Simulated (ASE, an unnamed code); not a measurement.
# NbH2(331) slab (72 atoms): cheaper and dearer calculations compared, part 2 of 3

Aim: see how far forces and energy of NbH2(331) slab (72 atoms) move when the settings change, and what each change costs. A setting counts as converged where the r.m.s. difference of forces stays under 1 % of the r.m.s. force.

unnamed code; Kohn-Sham DFT, PBE, PAW (set soft_2), plane waves.

So far. Step 3 (Own harder PAW set (800 eV)): Forces differ from the reference by 0.37 meV/Å r.m.s., 0.074 % of their size. It took 3.4 min and 11 cycles; the reference's time can't be set against it, since the two runs asked for unlike analyses. Step 4 (Cutoff 200 eV): Forces differ from the reference by 111 meV/Å r.m.s., 22 % of their size, far over a tolerance of 1 %; the energy by +816 meV/atom. The setting is coarser than the default on purpose.

## (5) Spin polarised

Spin is switched on, but no starting moments are typed.

File input.yaml:

```yaml
crystal:
  lattice:
    - [9.67958, 0.0, 0.0]
    - [-1.61326, 7.03206, 0.0]
    - [0.0, 0.0, 21.85118]
  atoms:
    [... the 72 atom lines of step 2 ...]
kpoints:
  mp_grid: { grid: [2, 2, 1] }
hamiltonian:
  xc: pbe
scf:
  occupations: { method: gaussian, width: 0.05 }
output:
  forces: true
  populations: intrinsic
  dos:
    method: { smearing: { sigma: 0.15 } }
    de: 0.1
    projected: { site_lists: { H: [H], Nb: [Nb] } }
  eigenvalues: true
magnetization:
  spin_polarized: true
```

Command:

```sh
$ dft run input.yaml --threads 4 --pin off --max-ram 8192MiB --backend cpu --events-out ev --progress --plain --runs-dir out
```

Numbers of over 12 decimals in the logs are rounded to 6 here.

Output:

```text
band count auto-derived: 288 (N_el = 360.0; filled up to band 180; 252 by the electrons, moments and atoms)
[...]
Crystal: 72 atoms, lattice volume = 1487.353 Å³
Basis set: ecut = 420 eV, 29019 PW (Γ), exchange–correlation on 144×100×300 points (8 copies of the dense FFT grid, shifted against one another)
Bands: 288, of which v1, the nominal top of the filled ones, is band 180 counted from 1 (179 counted from 0)
Symmetry: 1 space group operations
[...]
k-points: 4
[...]
SCF iter   1: F=—  HF=-110062.163512 eV  |F-HF|=—  |Δ(HF+E_count)|=         —  Δρ=3.80e-2 (↑3.80e-2 ↓3.80e-2)  dr2=1.77e2  dr2_m=0.00e0  M=0.000 μB ∫|m|=0.000 μB  β_m=0.30  ethr=3.10e-3  ⟨swp⟩=9.0  Hψ=5248  notcnv=0  defer=241
[...]
spin=Collinear: LDOS preconditioning applied to the charge; magnetization (m = ρ↑ − ρ↓) channel mixes plain (no charge-response kernel on spin).
SCF iter   2: F=—  HF=-110036.791036 eV  |F-HF|=—  |Δ(HF+E_count)|=    2.54e1  Δρ=2.52e-2 (↑2.52e-2 ↓2.52e-2)  dr2=8.23e1  dr2_m=0.00e0  M=0.000 μB ∫|m|=0.000 μB  β_m=0.58  ethr=3.10e-3  ⟨swp⟩=3.0  Hψ=1980  notcnv=0  defer=402
SCF iter   3: F=—  HF=-110017.643909 eV  |F-HF|=—  |Δ(HF+E_count)|=    1.91e1  Δρ=6.34e-3 (↑6.34e-3 ↓6.34e-3)  dr2=2.51e0  dr2_m=0.00e0  M=0.000 μB ∫|m|=0.000 μB  β_m=0.68  ethr=3.10e-3  ⟨swp⟩=6.2  Hψ=2724  notcnv=0  defer=398
[...]
SCF iter  27: F=-110018.168863 eV  HF=-110018.168863 eV  |F-HF|=2.33e-9  |Δ(HF+E_count)|=   2.82e-9  Δρ=1.61e-7 (↑1.61e-7 ↓1.61e-7)  dr2=3.97e-9  dr2_m=0.00e0  M=0.000 μB ∫|m|=0.000 μB  β_m=0.81  ethr=8.26e-12  ⟨swp⟩=3.0  Hψ=3021  notcnv=0
SCF iter  28: F=-110018.168863 eV  HF=-110018.168863 eV  |F-HF|=7.28e-11  |Δ(HF+E_count)|=  3.20e-10  Δρ=4.99e-8 (↑4.99e-8 ↓4.99e-8)  dr2=4.28e-10  dr2_m=0.00e0  M=0.000 μB ∫|m|=0.000 μB  ethr=1.10e-12  ⟨swp⟩=2.5  Hψ=2808  notcnv=0
SCF 1 converged in 28 iterations: F = -110018.168863 eV  dr2 = 4.28e-10
[...]
SCF converged after 28 iterations
an eigenvalue changed by more than its tolerance at an iteration that met the thresholds in force, so the SCF went on 2 times: the last check was not made
[...]
Magnetization: 0.0000 μB (180.0000 up, 180.0000 down)
Absolute magnetization: 0.0000 μB (∫|ρ↑−ρ↓|)
[...]
Per-site moments (μB) at R_I (Å): [(0.0, 0.807444), (0.0, 0.811451), (0.0, 0.812435), (0.0, 0.803151), (0.0, 0.809077), (0.0, 0.812353), (0.0, 0.793973), (0.0, 0.798151), [...]
Free energy (F): -110018.168863 eV
[...]
Internal energy: -110018.121064 eV  (E = F + TS)
E sigma→0 (E₀):  -110018.144963 eV
Entropy (-TS):   -0.047799 eV (-0.664 meV/atom)
Fermi energy:    3.482721 eV
[...]
Σ components = -110018.168863   (vs F -110018.168863, Δ=0.00e0)
--- Forces (eV/Å), atoms counted from 1 ---
  atom   1  Nb    -0.06296748     1.00034676     1.94716073
  atom   2  H     -0.08432754     0.14223011    -0.54813249
  atom   3  H      0.03738151    -0.06374071    -0.38328414
  atom   4  Nb     0.11942983    -1.44302769     0.70804682
[...]
atom  72  H     -0.06135012    -0.08607269     0.55628034
  max |Σ_I F_I| component: 1.64e-6 eV/Å
--- Band table (eV; the first three rows and the last of 8) ---
[...]
--- intrinsic populations: 72 sites ---
  site symbol       q [e]    m [muB]
     0     Nb     12.6884     0.0000
     1      H      1.1770     0.0000
     2      H      1.1635     0.0000
[...]
71      H      1.1751     0.0000
  spilling = -0.000000 (of n_electrons = 360.000000)
```

It took 3 min on 4 threads of Arm Neoverse V2, shared host; peak memory 7.3 GiB.

The program notes that spin was on with no starting moments and the stability of the SCF solution was not settled.

Forces differ from the reference by 0.012 meV/Å r.m.s., 0.0025 % of their size. It took 3 min and 28 cycles; the reference's time can't be set against it, since the two runs asked for unlike analyses. The run ended on the unpolarised solution; from a start without moments that doesn't show that none is preferred.

The run gave:

| Item | Value |
| --- | --- |
| free energy | -110018.1689 eV |
| free energy per atom | -1528.0301 eV/atom |
| SCF cycles | 28 |
| r.m.s. force component | 0.4966 eV/Å |
| longest force | 2.308 eV/Å |
| Fermi energy | 3.483 eV |
| levels partly filled by over 2 per cent | 20 |

Length of the force by element and coordination:

```
element  coordination  atoms  mean length of the force (eV/Å)  spread  least   most
      H           all     48                            0.364   0.162  0.114  0.698
      H             3     18                            0.488   0.129  0.214  0.698
      H             4     30                            0.289   0.132  0.114  0.643
     Nb           all     24                             1.14   0.780  0.186   2.31
     Nb             6      6                             2.22  0.0515   2.15   2.31
     Nb             7      6                             1.50   0.199   1.28   1.88
     Nb             8     12                            0.418   0.167  0.186  0.754
```

Intrinsic-atomic-orbital charges by element and coordination:

```
element  coordination  atoms  mean charge (e)  spread   least     most
      H           all     48           -0.118  0.0343  -0.178  -0.0824
      H             3     18           -0.161  0.0126  -0.178   -0.141
      H             4     30          -0.0926   0.007  -0.106  -0.0824
     Nb           all     24            0.236  0.0677   0.157    0.321
     Nb             6      6            0.312  0.0054   0.305    0.321
     Nb             7      6            0.295   0.005   0.285    0.299
     Nb             8     12            0.169  0.0071   0.157    0.182
```

States in the cell by windows of 1 eV, zero at the Fermi level; the larger projections on atomic orbitals stand beside the total:

```
from (eV)  to (eV)  total up  total down  Nb d   H s  Nb s
      -10       -9       1.3         1.3   0.1   1.1   1.3
       -9       -8       3.2         3.2   0.7   2.9   2.4
       -8       -7       7.7         7.7   5.4   7.0   2.6
       -7       -6      13.2        13.2  11.7  12.1   1.7
       -6       -5      13.7        13.7  10.8  14.9   0.7
       -5       -4       7.5         7.5   5.2   9.0   0.4
       -4       -3       2.8         2.8   3.8   1.5   0.1
       -3       -2       7.6         7.6  14.2   0.6   0.2
       -2       -1       8.4         8.4  15.9   0.4   0.2
       -1        0      18.6        18.6  35.5   0.4   0.8
        0        1      16.9        16.9  30.8   0.8   1.5
        1        2      19.6        19.6  35.7   1.1   1.4
        2        3      16.5        16.5  28.7   1.4   1.6
        3        4      12.1        12.1  13.6   4.1   1.9
        4        5      10.9        10.9   4.9   3.6   3.8
```

The stored curve holds about 168 of the 360 electrons; the rest, give or take the few that broadening carries across the Fermi level, lie in deeper levels below its range.

The levels nearest the highest filled one (over half full), pooled over k-points and spins:

```
level less the highest filled one (eV)  occupation
                               -0.0207       0.844
                               -0.0207       0.844
                               -0.0083       0.745
                               -0.0083       0.745
                                     0       0.664
                                     0       0.664
                                0.0288       0.348
                                0.0288       0.348
                                0.0333       0.302
                                0.0333       0.302
                                0.0384       0.253
                                0.0384       0.253
```

## (6) R2SCAN+rVV10 (500 eV)

The model changes to r2SCAN+rVV10: the semilocal functional is swapped along with the treatment of dispersion, so the differences belong to both. Besides, the cutoff goes from 420 to 500 eV.

This step: Kohn-Sham DFT, r2SCAN+rVV10, PAW (set soft_2), plane waves (unnamed code).

input.yaml, the sections that differ from step 5:

```yaml
hamiltonian:
  xc: r2scan
  dispersion: rvv10
output:
  forces: true
  populations: true
  dos:
    method: { smearing: { sigma: 0.15 } }
    de: 0.1
    projected: { site_lists: { H: [H], Nb: [Nb] } }
  eigenvalues: true
# crystal, kpoints, scf: as in step 5
# magnetization: removed
```

Output:

```text
[...]
Crystal: 72 atoms, lattice volume = 1487.353 Å³
Basis set: ecut = 500 eV, 37769 PW (Γ), exchange–correlation on 320×240×720 points (64 copies of the dense FFT grid, shifted against one another)
Bands: 252, of which v1, the nominal top of the filled ones, is band 180 counted from 1 (179 counted from 0)
Symmetry: 1 space group operations
[...]
k-points: 4
[...]
rVV10 density: all electrons in the spheres
[...]
SCF iter   1: F=—  HF=-110257.952903 eV  |F-HF|=—  |Δ(HF+E_count)|=         —  Δρ=7.83e-3  dr2=1.56e0  dr2_τ=5.20e-1  ethr=1.77e-3  ⟨swp⟩=8.0  Hψ=4482  notcnv=0  defer=118
[...]
SCF iter   9: F=—  HF=-110257.701823 eV  |F-HF|=—  |Δ(HF+E_count)|=   3.86e-7  Δρ=2.42e-6  dr2=1.51e-7  dr2_τ=1.33e-8  ethr=7.11e-10  ⟨swp⟩=2.0  Hψ=1044  notcnv=0  defer=254
SCF iter  10: F=-110257.701823 eV  HF=-110257.701823 eV  |F-HF|=1.82e-8  |Δ(HF+E_count)|=   6.70e-8  Δρ=9.09e-7  dr2=3.67e-8  dr2_τ=2.14e-9  ethr=2.78e-11  ⟨swp⟩=18.5  Hψ=5923  notcnv=0
SCF 1 converged in 10 iterations: F = -110257.701823 eV  dr2 = 3.67e-8
[...]
SCF converged after 10 iterations
Free energy (F): -110257.701823 eV
[...]
Internal energy: -110257.663570 eV  (E = F + TS)
E sigma→0 (E₀):  -110257.682696 eV
Entropy (-TS):   -0.038253 eV (-0.531 meV/atom)
Fermi energy:    3.480323 eV
[...]
Σ components = -110257.701823   (vs F -110257.701823, Δ=0.00e0)
--- Forces (eV/Å), atoms counted from 1 ---
  atom   1  Nb    -0.06375223     1.06962935     2.01605797
  atom   2  H     -0.08693320     0.14318925    -0.49378312
  atom   3  H      0.03728773    -0.02910668    -0.32428743
  atom   4  Nb     0.11481887    -1.48357921     0.79737528
[...]
atom  72  H     -0.06216074    -0.08550285     0.49582421
  max |Σ_I F_I| component: 1.06e-4 eV/Å
--- Band table (eV) ---
[...]
--- Löwdin populations: 72 sites ---
  site symbol       q [e]
     0     Nb     12.6093
     1      H      1.1823
     2      H      1.1700
[...]
71      H      1.1800
  spilling = 0.003825 (of n_electrons = 360.000000)
```

Elapsed: 3 min, on 4 threads; peak memory 6.4 GiB.

Keys that differ from the reference: hamiltonian.dispersion = "rvv10" and hamiltonian.xc = "r2scan".

Forces differ from the reference by 35 meV/Å r.m.s., 7.1 % of their size. It took 3 min and 10 cycles; the reference's time can't be set against it, since the two runs asked for unlike analyses.

## (7) Cutoff 350 eV

The basis is cut, and this run measures the price in accuracy. It goes from 420 to 350 eV.

This step: Kohn-Sham DFT, PBE, PAW (set soft_2), plane waves (unnamed code).

input.yaml, the sections that differ from step 6:

```yaml
hamiltonian:
  xc: pbe
output:
  forces: true
  populations: intrinsic
  dos:
    method: { smearing: { sigma: 0.1 } }
    de: 0.1
    projected: { site_lists: { H: [H], Nb: [Nb] } }
  eigenvalues: true
basis:
  ecutwfc: "350 eV"
# crystal, kpoints, scf: as in step 6
```

Output:

```text
[...]
Crystal: 72 atoms, lattice volume = 1487.353 Å³
Basis set: ecut = 350 eV, 22083 PW (Γ), exchange–correlation on 120×90×270 points (8 copies of the dense FFT grid, shifted against one another)
Bands: 252, of which v1, the nominal top of the filled ones, is band 180 counted from 1 (179 counted from 0)
Symmetry: 1 space group operations
[...]
k-points: 4
[...]
SCF iter   1: F=—  HF=-110017.836635 eV  |F-HF|=—  |Δ(HF+E_count)|=         —  Δρ=5.69e-3  dr2=1.39e0  ethr=1.77e-3  ⟨swp⟩=8.0  Hψ=4357  notcnv=0  defer=108
[...]
SCF iter   8: F=—  HF=-110017.760222 eV  |F-HF|=—  |Δ(HF+E_count)|=   1.08e-6  Δρ=2.54e-6  dr2=1.92e-7  ethr=6.96e-10  ⟨swp⟩=2.0  Hψ=1028  notcnv=0  defer=253
SCF iter   9: F=-110017.760222 eV  HF=-110017.760222 eV  |F-HF|=3.80e-8  |Δ(HF+E_count)|=   6.17e-8  Δρ=1.05e-6  dr2=5.27e-8  ethr=2.78e-11  ⟨swp⟩=17.5  Hψ=5619  notcnv=0
SCF 1 converged in 9 iterations: F = -110017.760222 eV  dr2 = 5.27e-8
[...]
SCF converged after 9 iterations
Free energy (F): -110017.760222 eV
[...]
Internal energy: -110017.712427 eV  (E = F + TS)
E sigma→0 (E₀):  -110017.736324 eV
Entropy (-TS):   -0.047795 eV (-0.664 meV/atom)
Fermi energy:    3.482973 eV
[...]
Σ components = -110017.760222   (vs F -110017.760222, Δ=0.00e0)
--- Forces (eV/Å), atoms counted from 1 ---
  atom   1  Nb    -0.06350548     0.99884570     1.94111210
  atom   2  H     -0.08412627     0.14355603    -0.55126076
  atom   3  H      0.03737090    -0.06647825    -0.38550501
  atom   4  Nb     0.11984388    -1.44222358     0.70444495
[...]
atom  72  H     -0.06114873    -0.08736511     0.55956233
  max |Σ_I F_I| component: 6.76e-5 eV/Å
--- Band table (eV) ---
[...]
--- intrinsic populations: 72 sites ---
  site symbol       q [e]
     0     Nb     12.6888
     1      H      1.1768
     2      H      1.1632
[...]
71      H      1.1749
  spilling = 0.000000 (of n_electrons = 360.000000)
```

The job ended after 44 s (4 threads; peak memory 4.8 GiB; 2.9 min of CPU time).

Forces differ from the reference by 1.6 meV/Å r.m.s., 0.33 % of their size, within a tolerance of 1 %; the energy by +5.7 meV/atom.

## (8) Γ point alone

Dropping to Γ tests how far the cell itself samples the zone.

input.yaml, the sections that differ from step 7:

```yaml
kpoints:
  mp_grid: { grid: [1, 1, 1] }
output:
  forces: true
  populations: true
  dos:
    method: { smearing: { sigma: 0.1 } }
    de: 0.1
    projected: { site_lists: { H: [H], Nb: [Nb] } }
  eigenvalues: true
# crystal, hamiltonian, scf: as in step 7
# basis: removed
```

Output:

```text
[...]
Crystal: 72 atoms, lattice volume = 1487.353 Å³
Basis set: ecut = 420 eV, 29019 PW (Γ), exchange–correlation on 144×100×300 points (8 copies of the dense FFT grid, shifted against one another)
Bands: 252, of which v1, the nominal top of the filled ones, is band 180 counted from 1 (179 counted from 0)
Symmetry: 1 space group operations
[...]
k-points: 1
[...]
SCF iter   1: F=—  HF=-110018.274134 eV  |F-HF|=—  |Δ(HF+E_count)|=         —  Δρ=7.01e-3  dr2=1.59e0  ethr=1.77e-3  ⟨swp⟩=8.0  Hψ=1065  notcnv=0  defer=24
[...]
SCF iter  11: F=-110018.140212 eV  HF=-110018.140212 eV  |F-HF|=1.13e-8  |Δ(HF+E_count)|=   1.28e-9  Δρ=4.54e-7  dr2=1.46e-8  ethr=2.78e-11  ⟨swp⟩=6.0  Hψ=666  notcnv=0
SCF 1 converged in 11 iterations: F = -110018.140212 eV  dr2 = 1.46e-8
[...]
SCF converged after 11 iterations
Free energy (F): -110018.140212 eV
[...]
Internal energy: -110018.084283 eV  (E = F + TS)
E sigma→0 (E₀):  -110018.112248 eV
Entropy (-TS):   -0.055929 eV (-0.777 meV/atom)
Fermi energy:    3.760426 eV
[...]
--- Forces (eV/Å), atoms counted from 1 ---
  atom   1  Nb    -0.26134939     1.23650801     2.26201560
  atom   2  H     -0.03751907     0.10106300    -0.67766528
  atom   3  H      0.04435600    -0.25028605    -0.40137709
  atom   4  Nb     0.21338108    -1.51174205     1.24452914
  atom   5  H      0.03921370     0.10533791    -0.23815794
  atom   6  H     -0.01978821    -0.13367947    -0.55402680
  atom   7  Nb    -0.57456755     0.07924778    -0.45063389
  atom   8  H     -0.04791237     0.14514136    -0.34638390
  atom   9  H      0.13146704    -0.14911919    -0.01284174
  atom  10  Nb    -0.12468755     0.72543543    -0.35832945
  atom  11  H     -0.06600720     0.16103612    -0.16635785
  atom  12  H     -0.06552186    -0.17785216    -0.10201059
  atom  13  Nb     0.06543698    -0.68820863     0.20237590
  atom  14  H     -0.11381336     0.06001402     0.17340414
[...]
atom  71  H     -0.17417507     0.29581571     0.35606312
  atom  72  H     -0.10583568    -0.06065218     0.68941060
  max |Σ_I F_I| component: 1.05e-4 eV/Å
--- Band table (eV) ---
[...]
--- Löwdin populations: 72 sites ---
  site symbol       q [e]
     0     Nb     12.6331
     1      H      1.1817
     2      H      1.1694
[...]
71      H      1.1793
  spilling = 0.003669 (of n_electrons = 360.000000)
```

It took 14 s on 4 threads; peak memory 1.4 GiB.

Forces differ from the reference by 158 meV/Å r.m.s., 32 % of their size, far over a tolerance of 1 %; the energy by +0.40 meV/atom. The setting is coarser than the default on purpose.

## (9) Cost against change

Each row is set against the plane-wave reference (Kohn-Sham DFT, PBE, PAW (set soft_2), plane waves; r.m.s. force component 0.497 eV/Å). Energies are set beside the reference only for runs with its functional, potentials and electron count. Times are for 4 threads of Arm Neoverse V2, shared host. The reference's time includes ELF and grids, which some other runs skip.

```
                        run  Δ force, r.m.s. (meV/Å)  share of r.m.s. force (%)  Δ energy (meV/atom)  cycles     time  host memory (GiB)
                  reference                        -                          -                    -       9     52 s                6.2
own harder PAW set (800 eV)                    0.367                      0.074                    -      11  3.4 min                7.2
              cutoff 200 eV                      111                       22.4                  816       9     20 s                2.4
           spin polarised §                    0.012                     0.0025                    0      28    3 min                7.3
      r2SCAN+rVV10 (500 eV)                     35.2                       7.09                    -      10    3 min                6.4
              cutoff 350 eV                     1.62                      0.327                 5.68       9     44 s                4.8
              Γ point alone                      158                       31.9                0.398      11     14 s                1.4
```

§ No starting moments were typed, so this run doesn't test for magnetism.

[end of part 2 of 3]

[Logs are printed without paths, hosts, clocks, repeated set-up lines and the standing remarks that a program may print on its own settings, such as how far it seeks lower states.]

[Hosts, paths, dates, database ids (printed as entryN), source tags and the programs' standing remarks are cut or masked in the printed files.]
